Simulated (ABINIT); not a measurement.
# BN (P6_3/mmc): changed settings of a GW run in ABINIT

A base run on BN (P6_3/mmc), then changed inputs.

Calculated with ABINIT 10.8.3; PBE and many-body steps on it, plane waves.

## (1) The starting structure

It takes space group P6_3/mmc (No. 194, hexagonal). The conventional cell has a = 2.504 Å, b = 2.504 Å, c = 6.661 Å, α = 90.00°, β = 90.00°, γ = 120.00°. Nearest to B lie 3 N at 1.45 Å. Nearest to N lie 3 B at 1.45 Å. Farther neighbours and most contacts between anions are not listed.

The cell and positions come from the Crystallography Open Database and are kept as given unless a step says otherwise.

## (2) Screening, 6×6×2 mesh, 75 bands, screening to 163.3 eV

This step: ABINIT 10.8.3; RPA screening on PBE, plane waves, norm-conserving pseudopotentials.

The RPA dielectric matrix is built and inverted for each q.

run.abi

```
acell 3*1.0 Angstrom
rprim 
  2.503989999987 0.000000000003 0.000000000000
  -1.251994999996 2.168518950810 0.000000000000
  0.000000000000 0.000000000000 6.661200000000
ntypat 2
znucl 5 7
natom 4
typat 1 1 2 2
xred 
  0.333333333333 0.666666666667 0.250000000000
  0.666666666667 0.333333333333 0.750000000000
  0.333333333333 0.666666666667 0.750000000000
  0.666666666667 0.333333333333 0.250000000000
pp_dirpath "pseudos"
pseudos "B.upf, N.upf"
ecut 36
ngkpt 6 6 2
nshiftk 1
shiftk 0 0 0
kptopt 1
chksymbreak 0
istwfk *1
occopt 1
irdwfk 1
optdriver 3
nband 75
ecuteps 6
inclvkb 2
awtr 1
symchi 1
indata_prefix "in"
outdata_prefix "out"
tmpdata_prefix "tmp"
```

Command:

```sh
OMP_NUM_THREADS=1 mpirun -n 8 abinit run.abi > log
```

Output:

```text
.Version 10.8.3 of ABINIT. v10.8.2 released Aug 2026.

 Symmetries : space group P6_3/m m c (#194); Bravais hP (primitive hexag.)
[... echo of the input left out ...]
== DATASET  1 ==================================================================
-   mpi_nproc: 8, omp_nthreads: 1 (-1 if OMP is not activated)

--- !DatasetInfo
iteration_state: {dtset: 1, }
dimensions: {natom: 4, nkpt: 14, mband: 75, nsppol: 1, nspinor: 1, nspden: 1, mpw: 2542, }
cutoff_energies: {ecut:  36.0, pawecutdg:  -1.0, }
electrons: {nelect:   1.60000000E+01, charge:   0.00000000E+00, occopt:   1.00000000E+00, tsmear:   1.00000000E-02, }

 SCREENING: Calculation of the susceptibility and dielectric matrices

 Based on a program developped by R.W. Godby, V. Olevano, G. Onida, and L. Reining.
 Incorporated in ABINIT by V. Olevano, G.-M. Rignanese, and M. Torrent.
.Using double precision arithmetic ; gwpc =  8

[... cell and pseudopotentials left out ...]
--------------------------------------------------------------------------------

 ==== K-mesh for the wavefunctions ====
 Number of points in the irreducible wedge :    14
[... list of points left out ...]
 Together with 24 symmetry operations and time-reversal symmetry
 yields    72 points in the full Brillouin Zone.

 ==== Q-mesh for the screening function ====
 Number of points in the irreducible wedge :    14
[... list of points left out ...]
 Together with 24 symmetry operations and time-reversal symmetry
 yields    72 points in the full Brillouin Zone.

 setmesh: FFT mesh size selected  =    15x   15x   48
          total number of points  =        10800

 vcoul_init : cutoff-mode = AUXILIARY_FUNCTION
 q-points for optical limit:   1
     1)      0.000010    0.000020    0.000030

- screening: taking advantage of time-reversal symmetry
- Maximum band index for partially occupied states nbvw = 8
- Remaining bands to be divided among processors   nbcw = 67
- Number of bands treated by each node ~8

 Number of electrons calculated from density =   16.0000; Expected =   16.0000
 average of density, n =  0.065550
 r_s =    1.5386
 omega_plasma =   24.6969 [eV]

 calculating chi0 at frequencies [eV] :
  1    0.000000E+00    0.000000E+00
  2    0.000000E+00    2.469694E+01

--------------------------------------------------------------------------------
  q-point number  1        q = ( 0.000000, 0.000000, 0.000000) [r.l.u.]
--------------------------------------------------------------------------------
[... chi0 elements left out ...]
 For q-point:  0.000010 0.000020 0.000030
  dielectric constant =   4.2272
  dielectric constant without local fields =   4.5493

  Average fulfillment of the sum rule on Im[epsilon] for q-point    1 :     78.23  [%]
[... wings left out ...]
  q-point number  2        q = ( 0.166667, 0.000000, 0.000000) [r.l.u.]
--------------------------------------------------------------------------------
[... chi0 elements left out ...]
  Average fulfillment of the sum rule on Im[epsilon] for q-point    2 :     86.51  [%]

 [... 12 further q-points ...]
```

Elapsed: 9.6 s, on 8 MPI ranks of Arm Neoverse V2, shared host; peak memory 0.92 GiB.

This step gave:

```yaml
eps_infinity_with_local_fields_on_this_mesh_along_the_program_s_q_direction: 4.227
the_same_without_local_fields: 4.549
plasma_frequency: 24.70 eV
plane_waves_in_the_screening_matrix: 187
```

Local fields lower ε∞ by 7 %. On a Γ-centred mesh this coarse the value itself is usually too large, while a short band sum pulls it down.

## (3) Base

The self-energy is evaluated for the states that the input lists, and the levels follow from it, in one-shot runs by the linearised quasiparticle equation.

This step: G0W0 on PBE, plane waves, norm-conserving pseudopotentials.

run.abi, as its differences from that of step 2:

```diff
@@ -25,8 +25,19 @@
 irdwfk 1
-optdriver 3
+optdriver 4
 nband 75
+gwcalctyp 0
+ecutsigx 36
+symsigma 1
+nkptgw 3
+kptgw 
+  0.3333333333 0.3333333333 0.5000000000
+  0.5000000000 0.0000000000 0.0000000000
+  0.0000000000 0.0000000000 0.0000000000
+bdgw 
+  7 10
+  7 10
+  7 10
 ecuteps 6
-inclvkb 2
-awtr 1
-symchi 1
+irdscr 1
+ppmodel 1
 indata_prefix "in"
```

Output:

```text
.Version 10.8.3 of ABINIT. v10.8.2 released Aug 2026.

 Symmetries : space group P6_3/m m c (#194); Bravais hP (primitive hexag.)
[... echo of the input left out ...]
== DATASET  1 ==================================================================
-   mpi_nproc: 8, omp_nthreads: 1 (-1 if OMP is not activated)

--- !DatasetInfo
iteration_state: {dtset: 1, }
dimensions: {natom: 4, nkpt: 14, mband: 75, nsppol: 1, nspinor: 1, nspden: 1, mpw: 2542, }
cutoff_energies: {ecut:  36.0, pawecutdg:  -1.0, }
electrons: {nelect:   1.60000000E+01, charge:   0.00000000E+00, occopt:   1.00000000E+00, tsmear:   1.00000000E-02, }

 SIGMA: Calculation of the GW corrections

 Based on a program developped by R.W. Godby, V. Olevano, G. Onida, and L. Reining.
 Incorporated in ABINIT by V. Olevano, G.-M. Rignanese, and M. Torrent.
.Using double precision arithmetic ; gwpc =  8

[... cell and pseudopotentials left out ...]
--------------------------------------------------------------------------------

 ==== K-mesh for the wavefunctions ====
 Number of points in the irreducible wedge :    14
[... list of points left out ...]
 Together with 24 symmetry operations and time-reversal symmetry
 yields    72 points in the full Brillouin Zone.

 ==== Q-mesh for screening function ====
 Number of points in the irreducible wedge :    14
[... list of points left out ...]
 Together with 24 symmetry operations and time-reversal symmetry
 yields    72 points in the full Brillouin Zone.

 vcoul_init : cutoff-mode = AUXILIARY_FUNCTION
 q-points for optical limit:   1
     1)      0.000010    0.000020    0.000030
 setmesh: FFT mesh size selected  =    24x   24x   72
          total number of points  =        41472

 Number of electrons calculated from density =   16.0000; Expected =   16.0000
 average of density, n =  0.065550
 r_s =    1.5386
 omega_plasma =   24.6969 [eV]

 === KS Band Gaps ===
  >>>> For spin  1
   Minimum direct gap =   4.6696 [eV], located at k-point      :   0.3333  0.3333  0.5000
   Fundamental gap    =   4.3142 [eV], Top of valence bands at :   0.3333  0.3333  0.5000
                                       Bottom of conduction at :   0.5000  0.0000  0.0000
 SIGMA fundamental parameters:
 PLASMON POLE MODEL  1
 number of plane-waves for SigmaX                 2481
 number of plane-waves for SigmaC and W            187
 number of plane-waves for wavefunctions          2481
 number of bands                                    75
 number of independent spin polarizations            1
 number of spinorial components                      1
 number of k-points in IBZ                          14
 number of q-points in IBZ                          14
 number of symmetry operations                      24
 number of k-points in BZ                           72
 number of q-points in BZ                           72
 number of frequencies for dSigma/dE                 9
 frequency step for dSigma/dE [eV]                0.25
 number of omega for Sigma on real axis              0
 max omega for Sigma on real axis  [eV]           0.00
 zcut for avoiding poles [eV]                     0.10

 EPSILON^-1 parameters (SCR file):
 dimension of the eps^-1 matrix on file            187
 dimension of the eps^-1 matrix used               187
 number of plane-waves for wavefunctions          2481
 number of bands                                    75
 number of q-points in IBZ                          14
 number of frequencies                               2
 number of real frequencies                          1
 number of imag frequencies                          1

 matrix elements of self-energy operator (all in [eV])

 Perturbative Calculation

--- !SelfEnergy_ee
iteration_state: {dtset: 1, }
kpoint     : [   0.333,    0.333,    0.500, ]
spin       : 1
KS_gap     :    4.670
QP_gap     :    6.065
Delta_QP_KS:    1.395
data: !SigmaeeData |
     Band     E0 <VxcDFT>   SigX SigC(E0)      Z dSigC/dE  Sig(E)    E-E0       E
        7   2.782 -16.631 -20.009   2.742   0.802  -0.247 -17.141  -0.510   2.272
        8   2.782 -16.631 -20.009   2.742   0.802  -0.247 -17.141  -0.510   2.272
        9   7.451 -10.920  -5.614  -4.237   0.829  -0.207 -10.035   0.886   8.337
       10   7.451 -10.920  -5.614  -4.237   0.829  -0.207 -10.035   0.886   8.337

--- !SelfEnergy_ee
iteration_state: {dtset: 1, }
kpoint     : [   0.500,    0.000,    0.000, ]
spin       : 1
KS_gap     :    4.750
QP_gap     :    6.085
Delta_QP_KS:    1.334
data: !SigmaeeData |
     Band     E0 <VxcDFT>   SigX SigC(E0)      Z dSigC/dE  Sig(E)    E-E0       E
        7   1.355 -14.859 -18.688   2.828   0.802  -0.247 -15.661  -0.802   0.553
        8   2.345 -16.390 -19.991   2.874   0.800  -0.250 -16.971  -0.582   1.764
[...]
--- !SelfEnergy_ee
iteration_state: {dtset: 1, }
kpoint     : [   0.000,    0.000,    0.000, ]
spin       : 1
KS_gap     :    6.581
QP_gap     :    7.598
Delta_QP_KS:    1.017
data: !SigmaeeData |
     Band     E0 <VxcDFT>   SigX SigC(E0)      Z dSigC/dE  Sig(E)    E-E0       E
[...]
8   1.476 -18.428 -22.813   3.486   0.809  -0.236 -19.155  -0.726   0.749
        9   8.056  -8.606  -4.434  -3.830   0.850  -0.177  -8.316   0.290   8.347
       10  13.045 -13.670  -7.110  -4.794   0.801  -0.249 -12.256   1.415  14.460

== END DATASET(S) ==============================================================
================================================================================

 -outvars: echo values of variables after computation  --------
           etotal      0.0000000000E+00
            nband          75
             nkpt          14
          spgroup         194
 [... the other variables as echoed above ...]

 Calculation completed.
```

It took 5.5 s on 8 MPI ranks; peak memory 0.98 GiB; 43 s of CPU time.

This step gave:

- G0W0 gap on the points computed: 5.576 eV
- starting gap on the mesh: 4.314 eV
- k of the valence top: 0.3333, 0.3333, 0.5
- k of the conduction bottom: 0.5, 0, 0
- Z at the valence top: 0.802
- Z at the conduction bottom: 0.836
- least direct G0W0 gap on the computed points: 6.065 eV

The gap on the mesh goes from 4.31 eV to 5.58 eV, a correction of +1.26 eV.

## (4) Broadening of the poles

run.abi, as its differences from that of step 3:

```diff
@@ -42,2 +42,3 @@
 ppmodel 1
+zcut 0.5 eV
 indata_prefix "in"
```

Output:

```text
.Version 10.8.3 of ABINIT. v10.8.2 released Aug 2026.

 Symmetries : space group P6_3/m m c (#194); Bravais hP (primitive hexag.)
[... echo of the input left out ...]
== DATASET  1 ==================================================================
-   mpi_nproc: 8, omp_nthreads: 1 (-1 if OMP is not activated)

--- !DatasetInfo
iteration_state: {dtset: 1, }
dimensions: {natom: 4, nkpt: 14, mband: 75, nsppol: 1, nspinor: 1, nspden: 1, mpw: 2542, }
cutoff_energies: {ecut:  36.0, pawecutdg:  -1.0, }
electrons: {nelect:   1.60000000E+01, charge:   0.00000000E+00, occopt:   1.00000000E+00, tsmear:   1.00000000E-02, }

 SIGMA: Calculation of the GW corrections

 Based on a program developped by R.W. Godby, V. Olevano, G. Onida, and L. Reining.
 Incorporated in ABINIT by V. Olevano, G.-M. Rignanese, and M. Torrent.
.Using double precision arithmetic ; gwpc =  8

[... cell and pseudopotentials left out ...]
--------------------------------------------------------------------------------

 ==== K-mesh for the wavefunctions ====
 Number of points in the irreducible wedge :    14
[... list of points left out ...]
 Together with 24 symmetry operations and time-reversal symmetry
 yields    72 points in the full Brillouin Zone.

 ==== Q-mesh for screening function ====
 Number of points in the irreducible wedge :    14
[... list of points left out ...]
 Together with 24 symmetry operations and time-reversal symmetry
 yields    72 points in the full Brillouin Zone.

 vcoul_init : cutoff-mode = AUXILIARY_FUNCTION
 q-points for optical limit:   1
     1)      0.000010    0.000020    0.000030
 setmesh: FFT mesh size selected  =    24x   24x   72
          total number of points  =        41472

 Number of electrons calculated from density =   16.0000; Expected =   16.0000
[...]
number of plane-waves for wavefunctions          2481
 number of bands                                    75
 number of q-points in IBZ                          14
 number of frequencies                               2
 number of real frequencies                          1
 number of imag frequencies                          1

 matrix elements of self-energy operator (all in [eV])

 Perturbative Calculation

--- !SelfEnergy_ee
iteration_state: {dtset: 1, }
kpoint     : [   0.333,    0.333,    0.500, ]
spin       : 1
KS_gap     :    4.670
QP_gap     :    6.065
Delta_QP_KS:    1.395
data: !SigmaeeData |
     Band     E0 <VxcDFT>   SigX SigC(E0)      Z dSigC/dE  Sig(E)    E-E0       E
        7   2.782 -16.631 -20.009   2.742   0.802  -0.247 -17.141  -0.510   2.272
        8   2.782 -16.631 -20.009   2.742   0.802  -0.247 -17.141  -0.510   2.272
        9   7.451 -10.920  -5.614  -4.237   0.829  -0.207 -10.035   0.886   8.337
[...]
--- !SelfEnergy_ee
iteration_state: {dtset: 1, }
kpoint     : [   0.500,    0.000,    0.000, ]
spin       : 1
KS_gap     :    4.750
QP_gap     :    6.085
Delta_QP_KS:    1.334
data: !SigmaeeData |
     Band     E0 <VxcDFT>   SigX SigC(E0)      Z dSigC/dE  Sig(E)    E-E0       E
[...]
--- !SelfEnergy_ee
iteration_state: {dtset: 1, }
kpoint     : [   0.000,    0.000,    0.000, ]
spin       : 1
KS_gap     :    6.581
QP_gap     :    7.598
Delta_QP_KS:    1.017
data: !SigmaeeData |
     Band     E0 <VxcDFT>   SigX SigC(E0)      Z dSigC/dE  Sig(E)    E-E0       E
[...]
9   8.056  -8.606  -4.434  -3.830   0.850  -0.177  -8.316   0.290   8.347
       10  13.045 -13.670  -7.110  -4.797   0.800  -0.250 -12.259   1.411  14.456

== END DATASET(S) ==============================================================
================================================================================

 -outvars: echo values of variables after computation  --------
           etotal      0.0000000000E+00
            nband          75
             nkpt          14
          spgroup         194
 [... the other variables as echoed above ...]

 Calculation completed.
```

Run time: 5.5 s. Hardware: 8 MPI ranks; peak memory 0.98 GiB.

This step gave:

* G0W0 gap on the points computed: 5.576 eV
* starting gap on the mesh: 4.314 eV
* k of the valence top: 0.3333, 0.3333, 0.5
* k of the conduction bottom: 0.5, 0, 0
* Z at the valence top: 0.802
* Z at the conduction bottom: 0.836
* least direct G0W0 gap on the computed points: 6.065 eV

Against G0W0 in ABINIT (6×6×2 mesh, 75 bands, screening to 163.3 eV, Godby-Needs plasmon pole), the gap moves by +0.000 eV.

## (5) Smaller part of the screening matrix

run.abi, as its differences from that of step 4:

```diff
@@ -39,6 +39,5 @@
   7 10
-ecuteps 6
+ecuteps 3
 irdscr 1
 ppmodel 1
-zcut 0.5 eV
 indata_prefix "in"
```

Output:

```text
.Version 10.8.3 of ABINIT. v10.8.2 released Aug 2026.

 Symmetries : space group P6_3/m m c (#194); Bravais hP (primitive hexag.)
[... echo of the input left out ...]
== DATASET  1 ==================================================================
-   mpi_nproc: 8, omp_nthreads: 1 (-1 if OMP is not activated)

--- !DatasetInfo
iteration_state: {dtset: 1, }
dimensions: {natom: 4, nkpt: 14, mband: 75, nsppol: 1, nspinor: 1, nspden: 1, mpw: 2542, }
cutoff_energies: {ecut:  36.0, pawecutdg:  -1.0, }
electrons: {nelect:   1.60000000E+01, charge:   0.00000000E+00, occopt:   1.00000000E+00, tsmear:   1.00000000E-02, }

 SIGMA: Calculation of the GW corrections

 Based on a program developped by R.W. Godby, V. Olevano, G. Onida, and L. Reining.
 Incorporated in ABINIT by V. Olevano, G.-M. Rignanese, and M. Torrent.
.Using double precision arithmetic ; gwpc =  8

[... cell and pseudopotentials left out ...]
--------------------------------------------------------------------------------

 ==== K-mesh for the wavefunctions ====
 Number of points in the irreducible wedge :    14
[... list of points left out ...]
 Together with 24 symmetry operations and time-reversal symmetry
 yields    72 points in the full Brillouin Zone.

 ==== Q-mesh for screening function ====
 Number of points in the irreducible wedge :    14
[... list of points left out ...]
 Together with 24 symmetry operations and time-reversal symmetry
 yields    72 points in the full Brillouin Zone.

 vcoul_init : cutoff-mode = AUXILIARY_FUNCTION
 q-points for optical limit:   1
     1)      0.000010    0.000020    0.000030
 setmesh: FFT mesh size selected  =    24x   24x   72
          total number of points  =        41472

 Number of electrons calculated from density =   16.0000; Expected =   16.0000
[...]
number of plane-waves for wavefunctions          2481
 number of bands                                    75
 number of q-points in IBZ                          14
 number of frequencies                               2
 number of real frequencies                          1
 number of imag frequencies                          1

 matrix elements of self-energy operator (all in [eV])

 Perturbative Calculation

--- !SelfEnergy_ee
iteration_state: {dtset: 1, }
kpoint     : [   0.333,    0.333,    0.500, ]
spin       : 1
KS_gap     :    4.670
QP_gap     :    6.103
Delta_QP_KS:    1.433
data: !SigmaeeData |
     Band     E0 <VxcDFT>   SigX SigC(E0)      Z dSigC/dE  Sig(E)    E-E0       E
        7   2.782 -16.631 -20.009   2.794   0.814  -0.229 -17.106  -0.475   2.306
        8   2.782 -16.631 -20.009   2.794   0.814  -0.229 -17.106  -0.475   2.306
        9   7.451 -10.920  -5.614  -4.155   0.832  -0.202  -9.963   0.958   8.409
[...]
--- !SelfEnergy_ee
iteration_state: {dtset: 1, }
kpoint     : [   0.500,    0.000,    0.000, ]
spin       : 1
KS_gap     :    4.750
QP_gap     :    6.109
Delta_QP_KS:    1.358
data: !SigmaeeData |
     Band     E0 <VxcDFT>   SigX SigC(E0)      Z dSigC/dE  Sig(E)    E-E0       E
[...]
--- !SelfEnergy_ee
iteration_state: {dtset: 1, }
kpoint     : [   0.000,    0.000,    0.000, ]
spin       : 1
KS_gap     :    6.581
QP_gap     :    7.362
Delta_QP_KS:    0.781
data: !SigmaeeData |
     Band     E0 <VxcDFT>   SigX SigC(E0)      Z dSigC/dE  Sig(E)    E-E0       E
[...]
9   8.056  -8.606  -4.434  -3.913   0.852  -0.173  -8.386   0.220   8.277
       10  13.045 -13.670  -7.110  -4.590   0.811  -0.233 -12.073   1.597  14.642

== END DATASET(S) ==============================================================
================================================================================

 -outvars: echo values of variables after computation  --------
           etotal      0.0000000000E+00
            nband          75
             nkpt          14
          spgroup         194
 [... the other variables as echoed above ...]

 Calculation completed.
```

It took 2.8 s on 8 MPI ranks; peak memory 0.12 GiB; 22 s of CPU time.

This step gave:

- G0W0 gap on the points computed: 5.592 eV
- starting gap on the mesh: 4.314 eV
- k of the valence top: 0.3333, 0.3333, 0.5
- k of the conduction bottom: 0.5, 0, 0
- Z at the valence top: 0.814
- Z at the conduction bottom: 0.839
- least direct G0W0 gap on the computed points: 6.103 eV

[end of part 1 of 3]

[Paths, hosts, dates, memory and timing lines, banners, echoed tables and standing remarks are left out of the program output.]

[Logs are printed without paths, hosts, clocks, repeated set-up lines and the standing remarks that a program may print on its own settings, such as how far it seeks lower states.]

[Runs of the session that timed out or met a known fault of the program may be left out.]

[Hosts, paths, dates, database ids (printed as entryN), source tags and the programs' standing remarks are cut or masked in the printed files.]

[G0W0 gaps are taken among the corrected bands and points alone; a level outside them can change the order at an edge.]

[Where the unnamed code stands beside ABINIT at settings called matched, ABINIT's density can come from a denser mesh and the files from another edition; pairs whose starting gaps differed by over 0.03 eV were left out, so agreement reads better than it is.]
